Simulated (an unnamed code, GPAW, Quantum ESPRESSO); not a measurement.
## Angle-resolved view of monolayer TlI

How far below the vacuum do the levels of monolayer TlI lie, and where along the normal do they sit? Spin–orbit coupling is left out of the bands unless a step names it.

Program: unnamed code, Quantum ESPRESSO 7.5 and GPAW 26.7.0. Level of theory: DFT, LDA, plane-wave PAW, default files, scalar-relativistic, in the first sound run; inputs show where later runs differ. Results are calculated unless marked as measured.

The database entry behind the starting cell is an old determination (1936), so it need not match the best structure at ambient conditions.

## Step 1: Starting point

It takes space group Cmcm (No. 63, orthorhombic). Conventional cell: a = 4.570 Å, b = 12.920 Å, c = 5.240 Å, α = 90.00°, β = 90.00°, γ = 90.00°. Tl has 5 I at 3.35 to 3.49 Å nearest. Nearest to I lie 5 Tl at 3.35 to 3.49 Å. Farther neighbours and most contacts between anions are not listed.

## Step 2: The crystal that the slab is cut from

The crystal itself, as given and without relaxation, is the reference for what the surface changes.

input.yaml reads:

```yaml
crystal:
  lattice:
    - [2.285, -6.46, 0.0]
    - [2.285, 6.46, 0.0]
    - [0.0, 0.0, 5.24]
  atoms:
    - { symbol: Tl, position: [0.392, 0.608, 0.75] }
    - { symbol: Tl, position: [0.608, 0.392, 0.25] }
    - { symbol: I, position: [0.133, 0.867, 0.75] }
    - { symbol: I, position: [0.867, 0.133, 0.25] }
kpoints:
  mp_grid: { grid: [6, 6, 6] }
scf:
  occupations: { method: fermi_dirac, width: 0.02 }
  n_extra_bands: 12
hamiltonian:
  xc: lda
  pseudopotentials: { kind: paw }
output:
  forces: true
  stress: true
  efg: { contact_densities: true }
  dos:
    projected: true
    de: 0.05
    e_range: [-30, 12]
    nscf_kmesh: { grid: [10, 10, 8] }
```

Run with:

```sh
$ dft run input.yaml --threads 4 --pin off --max-ram 12288MiB --backend cpu --events-out ev --progress --plain --runs-dir out
```

Numbers of over 12 decimals in the logs are rounded to 6 here.

What it wrote:

```text
scf.n_extra_bands = 12 over 30 filled bands (N_el = 60.0): the run solves 42 bands
I, Tl: output.efg is read without spin–orbit coupling, which moves field gradients at and beside such atoms by some per cent and up to a factor of two; PAW files take it under magnetization.noncollinear and magnetization.spin_orbit
Engine: dft, x86_64-unknown-linux-gnu
Pseudopotentials: kind: paw
Pseudopotential: Tl, paw, valence charge 13, recommended cutoff 420 eV (normal), Tl.paw
Pseudopotential: I, paw, valence charge 17, recommended cutoff 420 eV (normal), I.paw
Functional definition: SPW92
  exchange = slater_x
  correlation = pw_c
Crystal: 4 atoms, lattice volume = 154.696 Å³
Basis set: ecut = 420 eV, 3043 PW (Γ)
Bands: 42, of which v1, the nominal top of the filled ones, is band 30 counted from 1 (29 counted from 0)
Symmetry: 8 space group operations
Space group: Cmcm (ITA 63), of the structure as read, at distance tolerance 5.4e-5 Å
k-points: 52 of 216
Non-local potential: Tl, projectors of the file, l = 0: 2, l = 1: 2, l = 2: 2, l = 3: 1
Non-local potential: I, projectors of the file, l = 0: 2, l = 1: 2, l = 2: 2, l = 3: 2
PAW form: soft (Blöchl's): semilocal exchange-correlation on the pseudo side does not see the compensation charge
PAW frozen core: Tl, regenerated for the run's functional, and the local potential with it (the file was generated under x = pbe(κ = 0.804, μ = 0.219515), c = pbe(β = 0.066725))
PAW frozen core: I, regenerated for the run's functional, and the local potential with it (the file was generated under x = pbe(κ = 0.804, μ = 0.219515), c = pbe(β = 0.066725))
PAW one-centre angular grid: Tl, 590 points (default); XC on 64 Gauss nodes
PAW one-centre angular grid: I, 590 points (default); XC on 64 Gauss nodes
Initial density: superposition of atomic densities (neutral atoms: chi_scale 0, normalization atom), corrected by the library's trained network
Initial wavefunctions: pseudopotential atomic-orbital guess
Functional: x = slater, c = lda
SCF iter   1: F=—  HF=-37007.027581 eV  |F-HF|=—  |Δ(HF+E_count)|=         —  Δρ=4.15e-3  dr2=2.39e-2  ethr=1.77e-3  ⟨swp⟩=8.7  Hψ=10865  notcnv=0  defer=65
preconditioner: auto → Resta (q_TF=auto, 2.330 Å⁻¹)  ε∞=3.0  [insulator: Δε(μ)=1.992 eV  Ē_g=13.466 eV  σ=0.020 eV  W_gap=1.00  n_scr=30 (ndim 8)  ℏωp=18.9 eV  f_vac=0.037  D(μ)=0.00/eV (n_scr^D=0)  ε∞_Penn≈3.0]
SCF iter   2: F=—  HF=-37007.017147 eV  |F-HF|=—  |Δ(HF+E_count)|=   1.04e-2  Δρ=2.04e-3  dr2=5.09e-3  ethr=3.98e-5  ⟨swp⟩=2.8  Hψ=4058  notcnv=0  defer=267
SCF iter   3: F=—  HF=-37007.015960 eV  |F-HF|=—  |Δ(HF+E_count)|=   1.19e-3  Δρ=4.11e-4  dr2=2.70e-4  ethr=8.49e-6  ⟨swp⟩=2.4  Hψ=3381  notcnv=0  defer=267
SCF iter   4: F=—  HF=-37007.015893 eV  |F-HF|=—  |Δ(HF+E_count)|=   6.70e-5  Δρ=1.25e-4  dr2=3.35e-5  ethr=4.50e-7  ⟨swp⟩=2.0  Hψ=3477  notcnv=0  defer=267
SCF iter   5: F=—  HF=-37007.015883 eV  |F-HF|=—  |Δ(HF+E_count)|=   1.05e-5  Δρ=2.47e-5  dr2=7.44e-7  ethr=5.59e-8  ⟨swp⟩=2.3  Hψ=2609  notcnv=0  defer=267
SCF iter   6: F=-37007.015883 eV  HF=-37007.015883 eV  |F-HF|=4.53e-9  |Δ(HF+E_count)|=   2.99e-7  Δρ=6.82e-6  dr2=6.14e-8  ethr=1.67e-10  ⟨swp⟩=12.9  Hψ=12553  notcnv=0
SCF 1 converged in 6 iterations: F = -37007.015883 eV  dr2 = 6.14e-8
  greatest PAW one-centre occupation: 1.000 electrons in one spin orbital (limit 2), on the I atom at site 3 (counted from 0), in its partial waves of l = 2
NSCF: frozen V_eff on 155 k-points
SCF converged after 6 iterations
Free energy (F): -37007.015883 eV
Harris-Foulkes:  -37007.015883 eV  (|F-HF|=4.53e-9)
Internal energy: -37007.015883 eV  (E = F + TS)
E sigma→0 (E₀):  -37007.015883 eV
Fermi energy:    6.351739 eV
--- Per-component energies (eV) ---
  E_band       = -835.652047
  E_kinetic    = 1041.276908
  E_local      = -6009.341429  (includes V_loc(G=0)·N_el)
  E_nonlocal   = 472.142113
  E_hartree    = 2792.588625
  E_xc         = -711.812433
  E_vxc        = -542.208280  (∫ρ·V_xc dr)
  E_paw        = -29052.007293  (= ΣΔE_a)
  E_vpaw       = -1382.691517  (= ΣTr[D̂ρ^β])
  E_aug_tail   = 0.000192  (compensation charges beyond the density's cutoff)
  E_ewald      = -5541.141874
  E_core_change = 1.279308  (= ΣΔE_core)
  E_smearing   = -0.000000  (= −TS)
  E_closure    = -0.000000  (closes the sum)
  Σ components = -37007.015883   (vs F -37007.015883, Δ=0.00e0)
--- Forces (eV/Å), atoms counted from 1 ---
  atom   1  Tl     0.00000000     0.05357735     0.00000000
  atom   2  Tl    -0.00000000    -0.05357735    -0.00000000
  atom   3  I     -0.00000000    -0.03104013    -0.00000000
  atom   4  I      0.00000000     0.03104013     0.00000000
  max |Σ_I F_I| component: 6.94e-18 eV/Å
--- Stress (GPa, compression-positive) ---
       -1.750895      -0.000000       0.000000
       -0.000000      -2.019773      -0.000000
        0.000000      -0.000000      -2.068327
  P = ⅓ Tr σ = -1.9463 GPa (-19.463 kbar)
--- PAW observables at the nuclei: V_zz in 10²¹ V/m², potentials from the cell's mean, atoms counted from 1 ---
  atom   1  Tl V_zz =    +2.220209   η = 0.5042   by run symmetry: allowed
            electrostatic potential = -17129.719173 V   contact ρ = 15225546.923519 e/Å³
  atom   2  Tl V_zz =    +2.220209   η = 0.5042   by run symmetry: allowed
            electrostatic potential = -17129.719173 V   contact ρ = 15225546.923519 e/Å³
  atom   3  I  V_zz =    +2.730282   η = 0.1459   by run symmetry: allowed
            electrostatic potential = -8888.621681 V   contact ρ = 1597661.002968 e/Å³
  atom   4  I  V_zz =    +2.730282   η = 0.1459   by run symmetry: allowed
            electrostatic potential = -8888.621681 V   contact ρ = 1597661.002968 e/Å³
--- Band table (eV; the first three rows and the last of 52) ---
  k-point 0: bands = [... 26 lower, 4.1865, 4.2164, 4.2293, 4.6109, 9.7703, 10.1854, 10.3413, 10.4296, ... 8 higher]
  k-point 1: bands = [... 26 lower, 4.2972, 4.3126, 4.4713, 4.5051, 9.2925, 9.8296, 9.9731, 10.3950, ... 8 higher]
  k-point 2: bands = [... 26 lower, 4.4773, 4.4923, 4.8167, 5.0356, 8.3900, 8.9183, 9.3741, 9.5841, ... 8 higher]
  k-point 51: bands = [... 26 lower, 4.6606, 4.6606, 5.2859, 5.2859, 7.4321, 7.4321, 9.6024, 9.6024, ... 8 higher]
```

Wall time 16 s (4 threads of Intel Xeon Platinum 8488C (Sapphire Rapids), shared host); peak memory 0.91 GiB.

This step gave:

- free energy: -37007.0159 eV
- Fermi energy: 6.352 eV
- symmetry operations: 8
- pressure: -1.946 GPa
- gap on the k-mesh: 2.042 eV
- zero of energy: valence-band maximum
- share of occupied states in no projected shell: 0.0015 of the occupied states in the window

The spectra weight each projected shell by its atomic cross section (Dirac–Hartree–Slater) and angular factor, for unpolarised light with the analyser at 60° from the beam. Broadening, on top of any smearing of the DOS itself: a Gaussian of 0.45 eV and a Lorentzian of 0.2 eV plus 0.03 times the binding energy (full widths), Fermi edge at 300 K. Curves are cut 10 eV under the photon energy, above any shell that the free atom's threshold puts out of reach, or at the lower edge of the window: 9 eV at 21.2 eV, 13.3 eV at 40.8 eV, 13.3 eV at 1486.7 eV, 13.3 eV at 2150 eV and 13.3 eV at 9251.7 eV. Dipole terms alone, which is rough above 3 keV; no background, satellites or final-state effects.

Share of each shell in the spectrum's area (%), by photon energy:

| shell | 21.2 eV | 40.8 eV | 1486.7 eV | 2150 eV | 9251.7 eV |
| --- | --- | --- | --- | --- | --- |
| Tl 6s | 3.5 | 0.1 | 2.1 | 2.3 | 6.5 |
| Tl 6p | 5.0 | 0.2 | 0.5 | 0.6 | 1.3 |
| Tl 5d | 0.0 | 97.3 | 82.5 | 82.2 | 69.5 |
| I 5s | 0.0 | 0.2 | 4.8 | 4.9 | 10.6 |
| I 5p | 91.5 | 2.2 | 10.1 | 10.0 | 12.1 |

Cross sections used, in Mb an electron:

| shell | 21.2 eV | 40.8 eV | 1486.7 eV | 2150 eV | 9251.7 eV |
| --- | --- | --- | --- | --- | --- |
| Tl 6s | 0.21 | 0.022 | 4.1e-4 | 2.3e-4 | 1.7e-5 |
| Tl 6p | 0.60 | 0.11 | 1.9e-4 | 1.1e-4 | 6.4e-6 |
| Tl 5d | - | 4.7 | 0.0032 | 0.0016 | 3.7e-5 |
| I 5s | - | 0.050 | 9.6e-4 | 4.9e-4 | 2.8e-5 |
| I 5p | 1.9 | 0.19 | 7.5e-4 | 3.7e-4 | 1.2e-5 |

## Step 3: Relaxation

System of this step: TlI. The cell holds 4 atoms: 2 Tl and 2 I. Its edges and angles: a = 5.240 Å, b = 4.570 Å, c = 18.669 Å, α = 90.0°, β = 90.0°, γ = 90.0°. It derives from TlI. How the cell was made: sheets cut from a layered crystal; 1 sheet. Regions: L1, 2 atoms (1 I and 1 Tl); L2, 2 atoms (1 Tl and 1 I). Vacuum lies along c.

The cut or typed positions aren't at rest, and spectra shift with geometry, so the relaxation comes first. A dispersion term is on. Its parameters are those fitted for PBE, a rough choice beside LDA, which binds strongly by itself.

input.yaml reads:

```yaml
crystal:
  lattice:
    - [5.24, 0.0, 0.0]
    - [0.0, 4.57, 0.0]
    - [0.0, 0.0, 18.66928]
  atoms:
    - { symbol: Tl, position: [0.25, 0.0, 0.598270528] }
    - { symbol: I, position: [0.75, 0.5, 0.580969379] }
    - { symbol: I, position: [0.25, 0.0, 0.419030621] }
    - { symbol: Tl, position: [0.75, 0.5, 0.401729472] }
kpoints:
  mp_grid: { grid: [4, 6, 1] }
scf:
  occupations: { method: fermi_dirac, width: 0.02 }
  n_extra_bands: 8
hamiltonian:
  xc: lda
  pseudopotentials: { kind: paw }
  dispersion: d3bj
output:
  forces: true
  write_potential: true
  volumetric_format: []
relax:
  f_tol: 0.03
  max_steps: 45
```

What it wrote:

```text
Warning: the engine holds no damping parameters fitted to this dispersion correction and functional, so the run takes those fitted to pbe (hamiltonian.dispersion, under Limitations)
[...]
Crystal: 4 atoms, lattice volume = 447.070 Å³
Basis set: ecut = 420 eV, 8789 PW (Γ)
Bands: 38, of which v1, the nominal top of the filled ones, is band 30 counted from 1 (29 counted from 0)
Symmetry: 8 space group operations
[...]
k-points: 12 of 24
[...]
SCF iter   1: F=—  HF=-37007.272367 eV  |F-HF|=—  |Δ(HF+E_count)|=         —  Δρ=2.43e-3  dr2=2.19e-2  ethr=1.77e-3  ⟨swp⟩=10.0  Hψ=2332  notcnv=0
[...]
SCF iter   6: F=-37007.263374 eV  HF=-37007.263374 eV  |F-HF|=1.79e-8  |Δ(HF+E_count)|=   5.21e-7  Δρ=5.79e-6  dr2=2.46e-7  ethr=2.34e-9  ⟨swp⟩=7.2  Hψ=3247  notcnv=0
SCF 1 converged in 6 iterations: F = -37007.263374 eV  dr2 = 2.46e-7
[...]
relax step   1: F+E_penalty+E_count = -37007.26337411 eV  Δ(F+E_penalty+E_count) = +0.000e0 eV  max|allowed force component| = 3.578e-1 eV/Å  Δτ_max = 0.0000 Å  (6 SCF iters, dr2 threshold 2.25e-5 eV, accepted)
[...]
iter 1 solved again at ethr=3.05e-5 eV; its pass at ethr=3.10e-3 eV (dr2=1.83e-2 eV) is discarded
[...]
SCF iter   5: F=-37007.346272 eV  HF=-37007.346269 eV  |F-HF|=2.72e-6  |Δ(HF+E_count)|=   7.31e-6  Δρ=1.73e-5  dr2=1.87e-6  ethr=1.33e-8  ⟨swp⟩=10.8  Hψ=3911  notcnv=0
SCF 2 converged in 5 iterations: F = -37007.346272 eV  dr2 = 1.87e-6
relax step   2: F+E_penalty+E_count = -37007.34627214 eV  Δ(F+E_penalty+E_count) = -8.290e-2 eV  max|allowed force component| = 1.371e-1 eV/Å  Δτ_max = 0.1354 Å  (5 SCF iters, dr2 threshold 8.00e-6 eV, accepted)
SCF iter   1: F=—  HF=-37007.353688 eV  |F-HF|=—  |Δ(HF+E_count)|=         —  Δρ=8.91e-4  dr2=8.25e-3  ethr=1.02e-4  ⟨swp⟩=5.0  Hψ=1318  notcnv=0  defer=24
[...]
SCF iter   5: F=-37007.351744 eV  HF=-37007.351743 eV  |F-HF|=1.06e-6  |Δ(HF+E_count)|=   1.87e-6  Δρ=1.07e-5  dr2=6.61e-7  ethr=1.96e-9  ⟨swp⟩=8.7  Hψ=3336  notcnv=0
SCF 3 converged in 5 iterations: F = -37007.351744 eV  dr2 = 6.61e-7
relax step   3: F+E_penalty+E_count = -37007.35174395 eV  Δ(F+E_penalty+E_count) = -5.472e-3 eV  max|allowed force component| = 8.624e-2 eV/Å  Δτ_max = 0.0826 Å  (5 SCF iters, dr2 threshold 1.17e-6 eV, accepted)
[...]
relax step   4: F+E_penalty+E_count = -37007.35473057 eV  Δ(F+E_penalty+E_count) = -2.987e-3 eV  max|allowed force component| = 2.382e-3 eV/Å  Δτ_max = 0.0195 Å  (5 SCF iters, dr2 threshold 1.09e-6 eV, accepted)
[...]
SCF iter   2: F=-37007.354731 eV  HF=-37007.354731 eV  |F-HF|=4.45e-8  |Δ(HF+E_count)|=   6.91e-8  Δρ=1.83e-6  dr2=1.62e-8  ethr=1.67e-10  ⟨swp⟩=6.8  Hψ=2748  notcnv=0
SCF 5 converged in 2 iterations: F = -37007.354731 eV  dr2 = 1.62e-8
relax step   5: F+E_penalty+E_count = -37007.35473061 eV  Δ(F+E_penalty+E_count) = -4.091e-8 eV  max|allowed force component| = 2.340e-3 eV/Å  Δτ_max = 0.0000 Å  (2 SCF iters, accepted)
NSCF: frozen V_eff on 12 k-points
the band table was solved once a step of the walk had ended and its energy, with any forces and stress, was formed, with the checks that follow a solve (2466 applications of the Hamiltonian). They found nothing against the state; the energy, forces and stress were not computed again (output.eigenvalues in the input reference)
WARN: The output density's exchange-correlation potential varies sharply where the density is thin. Do not read a vacuum level from v_tot or v_xc, or from such a field of the output density. On a cell that repeats whose density bears no net charge and no dipole along the vacuum's axis use v_es (v_loc + v_h of the components); under efield.dipole_correction with no amplitude use v_es + v_field, which holds any externa [...]
SCF converged after 2 iterations
Free energy (F): -37007.354731 eV
[...]
Internal energy: -37007.354731 eV  (E = F + TS)
E sigma→0 (E₀):  -37007.354731 eV
Fermi energy:    -0.591431 eV
[...]
--- Forces (eV/Å), atoms counted from 1 ---
  atom   1  Tl     0.00000000    -0.00000000    -0.00130866
  atom   2  I      0.00000000    -0.00000000    -0.00234021
  atom   3  I      0.00000000     0.00000000     0.00234021
  atom   4  Tl     0.00000000     0.00000000     0.00130866
  max |Σ_I F_I| component: 2.02e-28 eV/Å
--- Band table (eV; the first three rows and the last of 12) ---
  k-point 0: bands = [... 26 lower, -3.1487, -3.0871, -2.5328, -2.1797, 1.3698, 2.9366, 3.4967, 3.4987, ... 4 higher]
  k-point 1: bands = [... 26 lower, -3.0801, -3.0318, -2.4158, -2.1754, 1.4520, 2.2531, 2.7677, 2.8071, ... 4 higher]
  k-point 2: bands = [... 26 lower, -2.9733, -2.8117, -2.1844, -2.1317, 0.8459, 1.2561, 1.7525, 1.8955, ... 4 higher]
  k-point 11: bands = [... 26 lower, -3.6233, -3.6233, -2.7299, -2.7299, 2.6892, 2.6892, 3.0253, 3.0253, ... 4 higher]
--- Relaxed structure (5 steps of the walk, 5 accepted, 0 SCFs on fresh bases) ---
  F+E_penalty+E_count = -37007.35473061 eV   max|allowed force component| = 2.340e-3 eV/Å
  atoms:
    - { symbol: Tl, position: [0.25, -2.4267095139513933e-18, 0.587569] }
    - { symbol: I, position: [0.75, 0.500000, 0.579637] }
    - { symbol: I, position: [0.25, 3.02157636807769e-19, 0.420363] }
    - { symbol: Tl, position: [0.75, 0.500000, 0.412431] }
```

Elapsed: 7.9 s, on 4 threads; peak memory 0.93 GiB.

Relaxation path:

| step | energy less that of the first step (eV) | largest force component (eV/Å) |
| --- | --- | --- |
| 1 | 0.0000 | 0.3578 |
| 2 | -0.0829 | 0.1371 |
| 3 | -0.0884 | 0.0862 |
| 4 | -0.0914 | 0.0024 |
| 5 | -0.0914 | 0.0023 |

Forces are held to the 8 operations that the run works with; a distortion that breaks them can't arise in this run.

The atoms that moved most (Å):

| atom | dx | dy | dz | length |
| --- | --- | --- | --- | --- |
| Tl1 | 0.000 | 0.000 | -0.200 | 0.200 |
| Tl4 | 0.000 | 0.000 | 0.200 | 0.200 |
| I2 | 0.000 | 0.000 | -0.025 | 0.025 |
| I3 | 0.000 | 0.000 | 0.025 | 0.025 |

Final coordinates:

```xyz
4
Lattice="5.2400 0.0000 0.0000 0.0000 4.5700 0.0000 0.0000 0.0000 18.6693" Properties=species:S:1:pos:R:3
Tl    1.3100    0.0000   10.9695
I     3.9300    2.2850   10.8214
I     1.3100    0.0000    7.8479
Tl    3.9300    2.2850    7.6998
```

A gap read on the k-mesh alone can miss the band edges.

Numbers from this step:

```
free energy                                                         : -37007.3547 eV
Fermi energy                                                        : -0.5914 eV
gap on the k-mesh                                                   : 2.102 eV
ionisation potential, upper face                                    : 5.390 eV
upper vacuum level less the lowest empty level (Kohn–Sham affinity) : 3.288 eV
ionisation potential, lower face                                    : 5.390 eV
```

The relaxation ends 23 meV an atom lower, with a largest force component of 0.0023 eV/Å.

(Continued in part 2 of 6.)

[Logs are printed without paths, hosts, clocks, repeated set-up lines and the standing remarks that a program may print on its own settings, such as how far it seeks lower states.]

[Hosts, paths, dates, database ids (printed as entryN), source tags and the programs' standing remarks are cut or masked in the printed files.]

[Maps of the electrostatic potential energy from the unnamed code leave out the sawtooth potential of an applied field or a dipole correction, so their vacuum need not be flat; work functions include it.]
